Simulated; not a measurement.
# AlAs: convergence and level of theory in optics, part 2 of 2

Settings are changed, step by step, from a base run on AlAs.

DFT, PBE, plane-wave PAW, default files, scalar-relativistic, independent-particle optical response without local fields.

So far. Step 5 (Functional LDA): ε∞ goes from 9.87 to 10.3, the least direct gap goes from 2.05 to 1.85 eV, the onset goes from 2.13 to 1.92 eV and the main peak goes from 4.25 to 4.16 eV, at about the same cost. Step 6 (Functional PBEsol): ε∞ goes from 9.87 to 10.2, the least direct gap goes from 2.05 to 1.96 eV, the onset goes from 2.13 to 2.04 eV and the main peak goes from 4.25 to 4.18 eV, at about the same cost.

In doubt: masses and optical values from hybrid runs of this build are listed as unsure, which bears on optical spectra.

## 7. Spin-orbit coupling

Spin-orbit coupling splits p, d and f bands, most on heavy atoms, and doubles the states to solve for.

This step: DFT, PBE, plane-wave PAW, default files, with spin-orbit coupling, independent-particle optical response without local fields.

input.yaml reads:

```yaml
crystal:
  lattice:
    - [0.0, 2.8304, 2.8304]
    - [2.8304, 0.0, 2.8304]
    - [2.8304, 2.8304, 0.0]
  atoms:
    - { symbol: As, position: [0.75, 0.75, 0.75] }
    - { symbol: Al, position: [0.0, 0.0, 0.0] }
kpoints:
  mp_grid: { grid: [7, 7, 7] }
scf:
  occupations: { method: fixed }
hamiltonian:
  xc: pbe
  pseudopotentials: { kind: paw_fr }
magnetization:
  noncollinear: true
  spin_orbit: true
output:
  optics:
    e_range: [0, 20]
    de: 0.05
    sigma: 0.1
    nscf_kmesh: { grid: [10, 10, 10] }
    bands: { spectra_wanted_up_to: 20 }
```

On the command line:

```
dft run input.yaml --threads 4 --pin off --max-ram 8192MiB --backend cpu --events-out ev --progress --plain --runs-dir out
```

Numbers of over 12 decimals in the logs are rounded to 6 here.

The program printed:

```text
[...]
Crystal: 2 atoms, lattice volume = 45.350 Å³
Basis set: ecut = 420 eV, 893 PW (Γ)
Bands: 26, of which v1, the nominal top of the filled ones, is band 18 counted from 1 (17 counted from 0)
[...]
k-points: 20 of 343 (time reversal used)
[...]
SCF 1 converged in 9 iterations: F = -5394.727253 eV  dr2 = 4.13e-14
[...]
SCF converged after 9 iterations
Magnetization: |M| = 0.0000 μB,  M = (+0.0000, +0.0000, +0.0000) μB
[...]
Free energy (F): -5394.727253 eV
[...]
Fermi energy:    6.466100 eV
[...]
(head of the table of spectra)
# eps_inf(xx yy zz) = 9.877317 9.877317 9.877317
# eps_inf_bands = all
# eps_inf_summed_bands(xx yy zz) = 9.853743 9.853743 9.853743
# eps_inf_completed(xx yy zz) = 9.877317 9.877317 9.877317
# k_sum = mesh_cells
# eps2_relative_error = 0.0016
# eps_inf_relative_error = 0.0037
# f_sum_n_eff(xx yy zz) = 8.522767 8.522767 8.522767 of n_electrons = 18.000000
# f_sum_n_eff_momentum_only(xx yy zz) = 8.156011 8.156011 8.156011
# n_bands = 62
# n_bands_set_by = photon_energy
# valid_up_to_ev = 27.031807
# evaluated_top_ev = 67.750000
# all_electron_strengths = true
# band_completion = completed
# lanczos_steps = 6
# wanted_up_to_ev = 20.000000
# change_inside_cells = 0.0001 (estimated)
```

The job ended after 58 s (4 threads of Arm Neoverse V1, shared host; peak memory 1.1 GiB).

Numbers from this step:

```
electronic dielectric constant ε∞, mean over x, y and z (by symmetry where fewer were run)                                                          : 9.877
absorption onset, first axis (α over 10⁴ cm⁻¹, or the direct gap if that lies higher)                                                               : 2.093 eV
main peak of Im epsilon, first axis                                                                                                                 : 4.244 eV
centre of weight of the strongest loss peak in the window                                                                                           : 16.23 eV
photocurrent from vertical transitions in a film 500 nm thick on a perfect mirror (two passes), AM1.5G, no front reflection, all carriers collected : 12.80 mA/cm²
least direct gap on the mesh                                                                                                                        : 1.957 eV
bands summed                                                                                                                                        : 62
spectra valid up to                                                                                                                                 : 27.03 eV
program's estimate of the k-sum error in Im epsilon                                                                                                 : 0.16 %
electrons in the f-sum                                                                                                                              : 8.523
```

The Im ε has structure finer than the step of the table below, so its rows give means over 0.5 eV, whole bins alone (the curve runs from 0 to 20 eV). Peaks (eV: height): base run 4.25: 43.4; spin-orbit coupling 4.25: 42.9.

The runs together. Table of Im ε by photon energy; means over each step:

| photon energy (eV) | base run | spin-orbit coupling |
| --- | --- | --- |
| 1.5 | 0 | 0 |
| 2.0 | 0.172 | 0.215 |
| 2.5 | 0.978 | 0.980 |
| 3.0 | 6.61 | 6.62 |
| 3.5 | 11.5 | 11.5 |
| 4.0 | 26.3 | 26.4 |
| 4.5 | 25.0 | 24.8 |
| 5.0 | 12.7 | 12.8 |
| 5.5 | 13.0 | 12.9 |
| 6.0 | 7.94 | 8.03 |
| 6.5 | 5.78 | 5.79 |
| 7.0 | 4.31 | 4.31 |
| 7.5 | 3.33 | 3.35 |
| 8.0 | 2.84 | 2.83 |
| 8.5 | 2.09 | 2.10 |
| 9.0 | 1.76 | 1.75 |
| 9.5 | 1.42 | 1.42 |
| 10.0 | 1.13 | 1.13 |
| 10.5 | 0.854 | 0.856 |
| 11.0 | 0.632 | 0.635 |
| 11.5 | 0.543 | 0.543 |
| 12.0 | 0.440 | 0.440 |
| 12.5 | 0.381 | 0.382 |
| 13.0 | 0.330 | 0.331 |
| 13.5 | 0.321 | 0.322 |
| 14.0 | 0.303 | 0.302 |
| 14.5 | 0.288 | 0.288 |
| 15.0 | 0.304 | 0.304 |
| 15.5 | 0.258 | 0.258 |
| 16.0 | 0.205 | 0.205 |
| 16.5 | 0.181 | 0.181 |
| 17.0 | 0.165 | 0.165 |
| 17.5 | 0.163 | 0.163 |
| 18.0 | 0.190 | 0.190 |
| 18.5 | 0.151 | 0.151 |
| 19.0 | 0.122 | 0.122 |
| 19.5 | 0.110 | 0.111 |

ε∞ hardly moves (9.870 to 9.877), the least direct gap goes from 2.05 to 1.96 eV, the onset goes from 2.13 to 2.09 eV and the main peak hardly moves (4.248 to 4.244 eV), at 6.3 times the base run's time.

## 8. The ladder

Times are for 4 threads of Arm Neoverse V1, shared host. The runs compared:

| no. | run | electronic dielectric constant ε∞, mean over x, y and z (by symmetry where fewer were run) | least direct gap on the mesh (eV) | time | memory (GiB) |
| --- | --- | --- | --- | --- | --- |
| 1 | spectrum | 9.870 | 2.054 | 9.1 s | 0.61 |
| 2 | base functional on a coarse mesh, 7×7×7 (k not converged) | 10.75 | 2.052 | 1.6 s | 0.29 |
| 3 | hybrid HSE06 (k not converged) | 7.908 | 2.963 | 5.8 min | 0.92 |
| 4 | functional LDA | 10.33 | 1.848 | 9.5 s | 0.61 |
| 5 | functional PBEsol | 10.17 | 1.962 | 9.3 s | 0.61 |
| 6 | spin-orbit coupling | 9.877 | 1.957 | 58 s | 1.1 |

## 9. What came out

* electronic dielectric constant ε∞, mean over x, y and z (by symmetry where fewer were run) (independent particles): 9.87
* absorption onset, first axis (α over 10⁴ cm⁻¹, or the direct gap if that lies higher): 2.13 eV
* main peak of Im epsilon, first axis: 4.25 eV
* centre of weight of the strongest loss peak in the window, first axis: 16.2 eV
* photocurrent from vertical transitions in a film 500 nm thick on a perfect mirror (two passes), AM1.5G, no front reflection, all carriers collected: 11.8 mA/cm²

What this shows: ε∞ moves most in “hybrid HSE06, against base functional on a coarse mesh, 7×7×7” (-26 %), “functional LDA” (+5 %) and “functional PBEsol” (+3 %). It changes by under 1 % in “spin-orbit coupling”. The absorption coefficient passes 10⁴ cm⁻¹ at 2.13 eV, inside the visible range. Across the runs of step 8 the electronic dielectric constant ε∞, mean over x, y and z (by symmetry where fewer were run) runs from 7.91 (hybrid HSE06 (k not converged)) to 10.7 (base functional on a coarse mesh, 7×7×7 (k not converged)), while the wall time spans a factor of 224. Excitons and phonon-assisted transitions are missing, and so are local fields; PBE gaps are as a rule too small, which pulls the onset down and ε∞ up. In the base run ε includes the program's bounded estimate of what the bands above those summed add.

[Logs are printed without paths, hosts, clocks, repeated set-up lines and the standing remarks that a program may print on its own settings, such as how far it seeks lower states.]

[Hosts, paths, dates, database ids (printed as entryN), source tags and the programs' standing remarks are cut or masked in the printed files.]
